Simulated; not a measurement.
**Charge state 0 of Al_i (6-fold void) in AlH3 (Fd-3m)**

Wanted: the geometry of Al_i (6-fold void) at charge 0 in AlH3 (Fd-3m), and the states that it brings. We take a cell of 64 host atoms with 1 Al put in.

Method: plane-wave PAW DFT, PBEsol; relaxation and single points of a defect supercell.

### Step 1. The starting structure

The cell holds 65 atoms: 17 Al and 48 H. Cell: a = 9.021 Å, b = 9.021 Å, c = 9.021 Å, α = 90.0°, β = 90.0°, γ = 90.0°. It derives from AlH3 (space group Fd-3m). Nearest the centre at fractional (0.250, 0.250, 0.250): Al65 at 0.00 Å, H50 at 2.74 Å, H63 at 2.74 Å, H54 at 2.74 Å, H41 at 2.74 Å, H45 at 2.74 Å, H59 at 2.74 Å, H25 at 3.23 Å.

The host's dielectric constants go in as inputs: 3.61 for the electrons alone, 7.73 with the ions, from a response run on this crystal (DFPT, PBEsol) at that run's own cell.

The cell's shortest repeat is 9.0 Å.

The total moment is held at 1 μB.

### Step 2. Relaxation, PBEsol

Each atom starts 0.05 Å or so off its site in a random direction: a symmetric start keeps its symmetry, and would miss off-centre moves and Jahn–Teller distortions. Forces are taken at one point at (¼, ¼, ¼). The electron count is odd, so at least one spin is unpaired; this run locks the moment at 1 μB.

File q0_M1.relax/input.yaml:

```yaml
crystal:
  lattice:
    - [9.02102757, 0.0, 0.0]
    - [0.0, 9.02102757, 0.0]
    - [0.0, 0.0, 9.02102757]
  atoms:
    - { symbol: Al, position: [0.125, 0.375, 0.875] }
    - { symbol: Al, position: [0.125, 0.875, 0.375] }
    - { symbol: Al, position: [0.625, 0.375, 0.375] }
    - { symbol: Al, position: [0.625, 0.875, 0.875] }
    - { symbol: Al, position: [0.375, 0.125, 0.875] }
    - { symbol: Al, position: [0.375, 0.625, 0.375] }
    - { symbol: Al, position: [0.875, 0.125, 0.375] }
    - { symbol: Al, position: [0.875, 0.625, 0.875] }
    - { symbol: Al, position: [0.375, 0.375, 0.625] }
    - { symbol: Al, position: [0.375, 0.875, 0.125] }
    - { symbol: Al, position: [0.875, 0.375, 0.125] }
    - { symbol: Al, position: [0.875, 0.875, 0.625] }
    - { symbol: Al, position: [0.125, 0.125, 0.625] }
    - { symbol: Al, position: [0.125, 0.625, 0.125] }
    - { symbol: Al, position: [0.625, 0.125, 0.125] }
    - { symbol: Al, position: [0.625, 0.625, 0.625] }
    - { symbol: H, position: [0.0, 0.0, 0.30329928] }
    - { symbol: H, position: [0.0, 0.5, 0.80329928] }
    - { symbol: H, position: [0.5, 0.0, 0.80329928] }
    - { symbol: H, position: [0.5, 0.5, 0.30329928] }
    - { symbol: H, position: [0.0, 0.0, 0.69670072] }
    - { symbol: H, position: [0.0, 0.5, 0.19670072] }
    - { symbol: H, position: [0.5, 0.0, 0.19670072] }
    - { symbol: H, position: [0.5, 0.5, 0.69670072] }
    - { symbol: H, position: [0.0, 0.30329928, 0.0] }
    - { symbol: H, position: [0.0, 0.80329928, 0.5] }
    - { symbol: H, position: [0.5, 0.30329928, 0.5] }
    - { symbol: H, position: [0.5, 0.80329928, 0.0] }
    - { symbol: H, position: [0.0, 0.19670072, 0.5] }
    - { symbol: H, position: [0.0, 0.69670072, 0.0] }
    - { symbol: H, position: [0.5, 0.19670072, 0.0] }
    - { symbol: H, position: [0.5, 0.69670072, 0.5] }
    - { symbol: H, position: [0.30329928, 0.0, 0.0] }
    - { symbol: H, position: [0.30329928, 0.5, 0.5] }
    - { symbol: H, position: [0.80329928, 0.0, 0.5] }
    - { symbol: H, position: [0.80329928, 0.5, 0.0] }
    - { symbol: H, position: [0.19670072, 0.0, 0.5] }
    - { symbol: H, position: [0.19670072, 0.5, 0.0] }
    - { symbol: H, position: [0.69670072, 0.0, 0.0] }
    - { symbol: H, position: [0.69670072, 0.5, 0.5] }
    - { symbol: H, position: [0.25, 0.25, 0.94670072] }
    - { symbol: H, position: [0.25, 0.75, 0.44670072] }
    - { symbol: H, position: [0.75, 0.25, 0.44670072] }
    - { symbol: H, position: [0.75, 0.75, 0.94670072] }
    - { symbol: H, position: [0.25, 0.25, 0.55329928] }
    - { symbol: H, position: [0.25, 0.75, 0.05329928] }
    - { symbol: H, position: [0.75, 0.25, 0.05329928] }
    - { symbol: H, position: [0.75, 0.75, 0.55329928] }
    - { symbol: H, position: [0.25, 0.44670072, 0.75] }
    - { symbol: H, position: [0.25, 0.94670072, 0.25] }
    - { symbol: H, position: [0.75, 0.44670072, 0.25] }
    - { symbol: H, position: [0.75, 0.94670072, 0.75] }
    - { symbol: H, position: [0.25, 0.05329928, 0.75] }
    - { symbol: H, position: [0.25, 0.55329928, 0.25] }
    - { symbol: H, position: [0.75, 0.05329928, 0.25] }
    - { symbol: H, position: [0.75, 0.55329928, 0.75] }
    - { symbol: H, position: [0.44670072, 0.25, 0.75] }
    - { symbol: H, position: [0.44670072, 0.75, 0.25] }
    - { symbol: H, position: [0.94670072, 0.25, 0.25] }
    - { symbol: H, position: [0.94670072, 0.75, 0.75] }
    - { symbol: H, position: [0.05329928, 0.25, 0.75] }
    - { symbol: H, position: [0.05329928, 0.75, 0.25] }
    - { symbol: H, position: [0.55329928, 0.25, 0.25] }
    - { symbol: H, position: [0.55329928, 0.75, 0.75] }
    - { symbol: Al, position: [0.25, 0.25, 0.25] }
  host:
    repeats: [1, 1, 1]
    atoms:
      - { symbol: Al, position: [0.125, 0.375, 0.875] }
      - { symbol: Al, position: [0.125, 0.875, 0.375] }
      # ... 62 more atoms of the perfect host
basis:
  ecutwfc: 420
  xc_grid: 2
hamiltonian:
  xc: pbesol
kpoints:
  mp_grid: { grid: [1, 1, 1], shift: [0.25, 0.25, 0.25] }
magnetization:
  spin_polarized: true
  initial_magnetization: 1
  spin_locking: { lock_magnetization: hard }
scf:
  occupations: { method: fixed }
  max_iter: 80
output:
  forces: true
  charged_corrections:
    epsilon: 3.61
    static_epsilon: 7.73
    defect_position: [0.25, 0.25, 0.25]
relax:
  f_tol: 0.02
  max_steps: 80
  random_displacement: { amplitude: 0.05, seed: 69 }
checkpoint:
  write: "../q0_M1.relax.run"
  compress: false
  write_wavefunctions: true
  write_every: 100000
```

The run is started by

```bash
> dft run input.yaml --threads 4 --pin off --max-ram 7536MiB --backend cpu --events-out ev --progress --plain --runs-dir out
```

Numbers of over 12 decimals in the logs are rounded to 6 here.

The log of the run:

```text
[... repeated set-up lines and file paths are left out, and long positions are rounded to six places ...]
Engine: dft, aarch64-unknown-linux-gnu
Pseudopotentials: kind: paw
Pseudopotential: Al, paw, valence charge 3, recommended cutoff 420 eV (normal), Al.paw
Pseudopotential: H, paw, valence charge 1, recommended cutoff 420 eV (normal), H.paw
Functional definition: PBEsol
  exchange = pbesol_x
  correlation = pbesol_c
Crystal: 65 atoms, lattice volume = 734.122 Å³
Basis set: ecut = 420 eV, 14363 PW (Γ), exchange–correlation on 128×128×128 points (8 copies of the dense FFT grid, shifted against one another)
Bands: 115, of which v1, the nominal top of the filled ones, is band 50 counted from 1 (49 counted from 0)
Symmetry: 1 space group operations
k-points: 1
Non-local potential: Al, projectors of the file, l = 0: 2, l = 1: 2, l = 2: 1
Non-local potential: H, projectors of the file, l = 0: 2, l = 1: 1
PAW form: soft (Blöchl's): semilocal exchange-correlation on the pseudo side does not see the compensation charge
PAW frozen core: Al, regenerated for the run's functional, and the local potential with it (the file was generated under x = pbe(κ = 0.804, μ = 0.219515), c = pbe(β = 0.066725))
PAW one-centre angular grid: Al, 110 points (default); XC on 64 Gauss nodes
PAW one-centre angular grid: H, 110 points (default); XC on 64 Gauss nodes
Starting moments: Σ|m| = 1 μB on 65 of 65 sites
Initial wavefunctions: pseudopotential atomic-orbital guess
Functional: x = pbesol(κ = 0.804, μ = 0.123457), c = pbesol(β = 0.046)
SCF iter   1: F=—  HF=-9676.711120 eV  |F-HF|=—  |Δ(HF+E_count)|=         —  Δρ=3.77e-2 (↑3.66e-2 ↓3.77e-2)  dr2=3.55e1  dr2_m=6.22e-3  M=1.000 μB ∫|m|=1.001 μB  β_m=0.30  ethr=3.10e-3  ⟨swp⟩=5.0  Hψ=768  notcnv=0  defer=124
preconditioner: auto → Resta (q_TF=auto, 1.954 Å⁻¹)  ε∞=2.5  [insulator: Δε(μ)=0.047 eV  Ē_g=11.122 eV  n_scr=80 (ndim 8)  ℏωp=13.6 eV  f_vac=0.008  ε∞_Penn≈2.5]
spin=Collinear: Resta preconditioning applied to the charge; magnetization (m = ρ↑ − ρ↓) channel mixes plain (no charge-response kernel on spin).
SCF iter   2: F=—  HF=-9670.095316 eV  |F-HF|=—  |Δ(HF+E_count)|=    6.62e0  Δρ=2.55e-2 (↑2.44e-2 ↓2.55e-2)  dr2=1.65e1  dr2_m=1.12e-2  M=1.000 μB ∫|m|=1.001 μB  β_m=0.62  ethr=3.10e-3  ⟨swp⟩=3.0  Hψ=350  notcnv=0  defer=126
SCF iter   3: F=—  HF=-9664.206379 eV  |F-HF|=—  |Δ(HF+E_count)|=    5.89e0  Δρ=2.58e-3 (↑2.58e-3 ↓2.11e-3)  dr2=3.37e-1  dr2_m=3.24e-3  M=1.000 μB ∫|m|=1.073 μB  β_m=0.64  ethr=3.10e-3  ⟨swp⟩=2.0  Hψ=359  notcnv=0  defer=118
SCF iter   4: F=—  HF=-9664.235589 eV  |F-HF|=—  |Δ(HF+E_count)|=   2.92e-2  Δρ=1.23e-3 (↑1.23e-3 ↓1.05e-3)  dr2=6.14e-2  dr2_m=6.49e-4  M=1.000 μB ∫|m|=1.068 μB  β_m=0.82  ethr=3.41e-4  ⟨swp⟩=2.5  Hψ=225  notcnv=0  defer=127
SCF iter   5: F=—  HF=-9664.299239 eV  |F-HF|=—  |Δ(HF+E_count)|=   6.37e-2  Δρ=2.94e-4 (↑2.94e-4 ↓2.38e-4)  dr2=6.22e-3  dr2_m=4.49e-5  M=1.000 μB ∫|m|=1.060 μB  β_m=0.87  ethr=6.20e-5  ⟨swp⟩=2.0  Hψ=192  notcnv=0  defer=127
SCF iter   6: F=—  HF=-9664.311396 eV  |F-HF|=—  |Δ(HF+E_count)|=   1.22e-2  Δρ=1.30e-4 (↑1.30e-4 ↓7.74e-5)  dr2=7.80e-4  dr2_m=1.67e-5  M=1.000 μB ∫|m|=1.061 μB  β_m=0.89  ethr=6.29e-6  ⟨swp⟩=2.0  Hψ=317  notcnv=0  defer=127
SCF iter   7: F=—  HF=-9664.312493 eV  |F-HF|=—  |Δ(HF+E_count)|=   1.10e-3  Δρ=4.96e-5 (↑4.96e-5 ↓2.74e-5)  dr2=9.68e-5  dr2_m=2.50e-6  M=1.000 μB ∫|m|=1.061 μB  β_m=0.93  ethr=7.88e-7  ⟨swp⟩=2.5  Hψ=211  notcnv=0  defer=127
SCF iter   8: F=—  HF=-9664.312688 eV  |F-HF|=—  |Δ(HF+E_count)|=   1.94e-4  Δρ=1.15e-5 (↑1.15e-5 ↓6.54e-6)  dr2=5.13e-6  dr2_m=1.83e-7  M=1.000 μB ∫|m|=1.061 μB  β_m=0.91  ethr=1.01e-8  ⟨swp⟩=2.5  Hψ=553  notcnv=0
SCF iter   9: F=—  HF=-9664.312696 eV  |F-HF|=—  |Δ(HF+E_count)|=   8.62e-6  Δρ=5.29e-6 (↑5.29e-6 ↓2.05e-6)  dr2=6.71e-7  dr2_m=4.91e-8  M=1.000 μB ∫|m|=1.062 μB  β_m=0.96  ethr=5.18e-9  ⟨swp⟩=4.0  Hψ=438  notcnv=0
SCF iter  10: F=-9664.312698 eV  HF=-9664.312698 eV  |F-HF|=2.81e-8  |Δ(HF+E_count)|=   1.44e-6  Δρ=2.32e-6 (↑2.32e-6 ↓7.88e-7)  dr2=1.18e-7  dr2_m=9.27e-9  M=1.000 μB ∫|m|=1.062 μB  ethr=6.77e-10  ⟨swp⟩=3.5  Hψ=429  notcnv=0
SCF 1 converged in 10 iterations: F = -9664.312698 eV  dr2 = 1.18e-7
  greatest PAW one-centre occupation: 0.609 electrons in one spin orbital (limit 2), on the Al atom at site 64 (counted from 0), in its partial waves of l = 0
relax step   1: F+E_penalty+E_count = -9664.31269766 eV  Δ(F+E_penalty+E_count) = +0.000e0 eV  max|allowed force component| = 9.956e-1 eV/Å  Δτ_max = 0.0000 Å  (10 SCF iters, dr2 threshold 1.00e-5 eV, accepted)
[... the SCF cycles and remarks between the steps are left out from here to the last step ...]
relax step   2: F+E_penalty+E_count = -9664.86454573 eV  Δ(F+E_penalty+E_count) = -5.518e-1 eV  max|allowed force component| = 3.495e-1 eV/Å  Δτ_max = 0.0830 Å  (7 SCF iters, dr2 threshold 6.19e-5 eV, accepted)
relax step   3: F+E_penalty+E_count = -9664.94281781 eV  Δ(F+E_penalty+E_count) = -7.827e-2 eV  max|allowed force component| = 6.602e-2 eV/Å  Δτ_max = 0.0535 Å  (7 SCF iters, dr2 threshold 7.64e-6 eV, accepted)
relax step   4: F+E_penalty+E_count = -9664.94732674 eV  Δ(F+E_penalty+E_count) = -4.509e-3 eV  max|allowed force component| = 1.351e-1 eV/Å  Δτ_max = 0.1595 Å  (8 SCF iters, accepted)
relax step   5: F+E_penalty+E_count = -9664.96281536 eV  Δ(F+E_penalty+E_count) = -1.549e-2 eV  max|allowed force component| = 1.531e-1 eV/Å  Δτ_max = 0.1701 Å  (7 SCF iters, dr2 threshold 1.14e-6 eV, accepted)
relax step   6: F+E_penalty+E_count = -9664.99603064 eV  Δ(F+E_penalty+E_count) = -3.322e-2 eV  max|allowed force component| = 1.438e-1 eV/Å  Δτ_max = 0.1952 Å  (6 SCF iters, dr2 threshold 2.34e-5 eV, accepted)
relax step   7: F+E_penalty+E_count = -9665.03324136 eV  Δ(F+E_penalty+E_count) = -3.721e-2 eV  max|allowed force component| = 1.331e-1 eV/Å  Δτ_max = 0.1951 Å  (6 SCF iters, dr2 threshold 1.82e-5 eV, accepted)
relax step   8: F+E_penalty+E_count = -9665.07096335 eV  Δ(F+E_penalty+E_count) = -3.772e-2 eV  max|allowed force component| = 7.461e-2 eV/Å  Δτ_max = 0.1951 Å  (6 SCF iters, dr2 threshold 1.52e-5 eV, accepted)
relax step   9: F+E_penalty+E_count = -9665.09033932 eV  Δ(F+E_penalty+E_count) = -1.938e-2 eV  max|allowed force component| = 4.632e-2 eV/Å  Δτ_max = 0.1956 Å  (7 SCF iters, dr2 threshold 1.75e-6 eV, accepted)
relax step  10: F+E_penalty+E_count = -9665.09941845 eV  Δ(F+E_penalty+E_count) = -9.079e-3 eV  max|allowed force component| = 1.909e-2 eV/Å  Δτ_max = 0.2000 Å  (7 SCF iters, dr2 threshold 6.75e-7 eV, accepted)
relax step  11: F+E_penalty+E_count = -9665.09941846 eV  Δ(F+E_penalty+E_count) = -1.417e-8 eV  max|allowed force component| = 1.909e-2 eV/Å  Δτ_max = 0.0000 Å  (3 SCF iters, accepted)
relax step  12: F+E_penalty+E_count = -9665.10079330 eV  Δ(F+E_penalty+E_count) = -1.375e-3 eV  max|allowed force component| = 2.417e-2 eV/Å  Δτ_max = 0.0591 Å  (7 SCF iters, accepted)
relax step  13: F+E_penalty+E_count = -9665.10137175 eV  Δ(F+E_penalty+E_count) = -5.785e-4 eV  max|allowed force component| = 1.016e-2 eV/Å  Δτ_max = 0.0252 Å  (6 SCF iters, dr2 threshold 5.84e-7 eV, accepted)
iter 1 solved again at ethr=1.11e-11 eV; its pass at ethr=3.10e-3 eV (dr2=1.10e-8 eV) is discarded
SCF iter   1: F=—  HF=-9665.101372 eV  |F-HF|=—  |Δ(HF+E_count)|=         —  Δρ=4.29e-7 (↑4.29e-7 ↓3.09e-7)  dr2=1.10e-8  dr2_m=1.64e-10  M=1.000 μB ∫|m|=1.058 μB  β_m=0.30  ethr=1.11e-11  ⟨swp⟩=1.0  Hψ=562  notcnv=0  defer=118
SCF iter   2: F=-9665.101372 eV  HF=-9665.101372 eV  |F-HF|=2.35e-9  |Δ(HF+E_count)|=   1.11e-9  Δρ=3.02e-7 (↑3.02e-7 ↓2.12e-7)  dr2=4.49e-9  dr2_m=9.89e-11  M=1.000 μB ∫|m|=1.058 μB  ethr=1.11e-11  ⟨swp⟩=2.5  Hψ=335  notcnv=0
SCF 14 converged in 2 iterations: F = -9665.101372 eV  dr2 = 4.49e-9
relax step  14: F+E_penalty+E_count = -9665.10137176 eV  Δ(F+E_penalty+E_count) = -3.814e-9 eV  max|allowed force component| = 1.017e-2 eV/Å  Δτ_max = 0.0000 Å  (2 SCF iters, accepted)
NSCF: frozen V_eff on 1 k-points
the band table was solved once a step of the walk had ended and its energy, with any forces and stress, was formed, with the checks that follow a solve (1759 applications of the Hamiltonian). They found nothing against the state; [...]
SCF converged after 2 iterations
Magnetization: 1.0000 μB (50.0000 up, 49.0000 down)
Absolute magnetization: 1.0636 μB (∫|ρ↑−ρ↓|, with the PAW one-centre terms)
Spin contamination: 0.0045 ħ² per cell (⟨S²⟩ above its minimum at these occupations)
Per-site moments (μB) at R_I (Å): [(0.000883226, 0.704618), (0.00086645, 0.704567), (0.000379776, 0.706493), [... 62 left out ...]
Free energy (F): -9665.101372 eV
Harris-Foulkes:  -9665.101372 eV  (|F-HF|=2.35e-9)
Internal energy: -9665.101372 eV  (E = F + TS)
E sigma→0 (E₀):  -9665.101372 eV
Fermi energy:    2.744365 (↑ 2.744365, ↓ 0.777656) eV
--- Per-component energies (eV) ---
  E_band       = -367.583283
  E_kinetic    = 1064.097631
  E_local      = -1546.224926  (includes V_loc(G=0)·N_el)
  E_nonlocal   = 238.439357
  E_hartree    = 507.430904
  E_xc         = -1093.280914
  E_vxc        = -1047.482168  (∫ρ·V_xc dr)
  E_paw        = -7753.591925  (= ΣΔE_a)
  E_vpaw       = -91.215970  (= ΣTr[D̂ρ^β])
  E_aug_tail   = -0.059164  (compensation charges beyond the density's cutoff)
  E_ewald      = -1082.237699
  E_core_change = 0.325363  (= ΣΔE_core)
  E_smearing   = -0.000000  (= −TS)
  E_closure    = 0.000000  (closes the sum)
  Σ components = -9665.101372   (vs F -9665.101372, Δ=0.00e0)
--- Forces (eV/Å), atoms counted from 1 ---
  atom   1  Al     0.00527181    -0.00393364    -0.00043956
  atom   2  Al     0.00350581     0.00244854    -0.00160819
  [... 28 atoms left out ...]
  atom  31  H     -0.00141241     0.00148465     0.00006956
  [... 5 atoms left out ...]
  atom  37  H      0.00144479    -0.00083746    -0.00310254
  atom  38  H     -0.00142893     0.00211140     0.00363495
  [... 2 atoms left out ...]
  atom  41  H      0.00158723     0.00247036    -0.00032580
  [... 3 atoms left out ...]
  atom  45  H      0.00480012     0.00528107     0.00302788
  [... 4 atoms left out ...]
  atom  50  H      0.00089723     0.00069902    -0.00002904
  [... 3 atoms left out ...]
  atom  54  H      0.00711347     0.00084978     0.00676270
  [... 4 atoms left out ...]
  atom  59  H     -0.00035839     0.00137887     0.00261865
  [... 3 atoms left out ...]
  atom  63  H      0.00259872     0.00478663     0.00396651
  [... 1 atom left out ...]
  atom  65  Al    -0.00332859     0.00758180     0.00024538
  max |Σ_I F_I| component: 6.26e-5 eV/Å
--- Band table (eV) ---
  k-point 0 ↑: bands = ["-8.7972", "-8.2149", "-8.2147", "-8.1627", [... 107 left out ...] "9.7605", "9.7808", "9.7818", "9.9792"]
  k-point 0 ↓: bands = ["-8.7734", "-8.1959", "-8.1956", "-8.1540", [... 107 left out ...] "9.8416", "9.8425", "9.9605", "10.0143"]
--- Relaxed structure (14 steps of the walk, 14 accepted, 0 SCFs on fresh bases) ---
  F+E_penalty+E_count = -9665.10137176 eV   max|allowed force component| = 1.017e-2 eV/Å
  atoms:
    - { symbol: Al, position: [0.126904, 0.381070, 0.873461] }
    - { symbol: Al, position: [0.126837, 0.873328, 0.381182] }
    [... 28 atoms left out ...]
    - { symbol: H, position: [0.505209, 0.198377, -0.000753] }
    [... 5 atoms left out ...]
    - { symbol: H, position: [0.198546, -0.000645, 0.504985] }
    - { symbol: H, position: [0.198824, 0.504895, -0.000685] }
    [... 2 atoms left out ...]
    - { symbol: H, position: [0.253319, 0.253064, 0.945643] }
    [... 3 atoms left out ...]
    - { symbol: H, position: [0.250058, 0.249840, 0.554273] }
    [... 4 atoms left out ...]
    - { symbol: H, position: [0.253346, 0.945570, 0.253164] }
    [... 3 atoms left out ...]
    - { symbol: H, position: [0.250117, 0.554499, 0.249858] }
    [... 4 atoms left out ...]
    - { symbol: H, position: [0.945895, 0.253061, 0.253116] }
    [... 3 atoms left out ...]
    - { symbol: H, position: [0.554524, 0.249878, 0.249832] }
    [... 1 atom left out ...]
    - { symbol: Al, position: [0.155998, 0.154242, 0.155236] }
```

Run time: 80 s. Hardware: 4 threads of Arm Neoverse V1, shared host; peak memory 1.2 GiB; 5.1 min of CPU time.

Relaxation path:

| step | energy less that of the first step (eV) | largest force component (eV/Å) |
| --- | --- | --- |
| 1 | 0.0000 | 0.9956 |
| 2 | -0.5518 | 0.3495 |
| 3 | -0.6301 | 0.0660 |
| 4 | -0.6346 | 0.1351 |
| 5 | -0.6501 | 0.1531 |
| 6 | -0.6833 | 0.1438 |
| 7 | -0.7205 | 0.1331 |
| 8 | -0.7583 | 0.0746 |
| 9 | -0.7776 | 0.0463 |
| 10 | -0.7867 | 0.0191 |
| 11 | -0.7867 | 0.0191 |
| 12 | -0.7881 | 0.0242 |
| 13 | -0.7887 | 0.0102 |
| 14 | -0.7887 | 0.0102 |

The atoms that moved most (Å, from the sites as typed, ahead of the random displacement):

| atom | dx | dy | dz | length |
| --- | --- | --- | --- | --- |
| Al65 | -0.850 | -0.864 | -0.855 | 1.483 |
| H33 | 0.032 | 0.080 | 0.080 | 0.117 |
| H17 | 0.079 | 0.079 | 0.034 | 0.116 |
| H25 | 0.078 | 0.036 | 0.078 | 0.116 |
| Al2 | 0.015 | -0.015 | 0.056 | 0.060 |
| Al10 | 0.056 | -0.014 | 0.015 | 0.059 |
| Al5 | 0.055 | 0.016 | -0.015 | 0.059 |
| Al1 | 0.015 | 0.055 | -0.014 | 0.059 |

The largest force component ends at 0.0102 eV/Å, within the tolerance of 0.02 eV/Å. The energy fell by 0.79 eV, counted from the randomly displaced start.

Neighbours of Al65 at the end:

| atom | distance (Å) |
| --- | --- |
| H50 | 2.257 |
| H41 | 2.267 |
| H59 | 2.273 |
| H33 | 2.307 |
| H17 | 2.315 |
| H25 | 2.327 |
| Al10 | 3.259 |
| Al2 | 3.263 |
| Al5 | 3.265 |
| Al7 | 3.271 |
| Al1 | 3.274 |
| Al11 | 3.276 |

(Part 1 of 2 ends here.)

[Logs are printed without paths, hosts, clocks, repeated set-up lines and the standing remarks that a program may print on its own settings, such as how far it seeks lower states.]

[Hosts, paths, dates, database ids (printed as entryN), source tags and the programs' standing remarks are cut or masked in the printed files.]

[A defect's name tells the site on which it was built; relaxed atoms can leave that site.]

[For some hosts the program warned that the k-mesh of the response run may be too coarse for force constants and the static dielectric constant; such warnings are not shown here.]
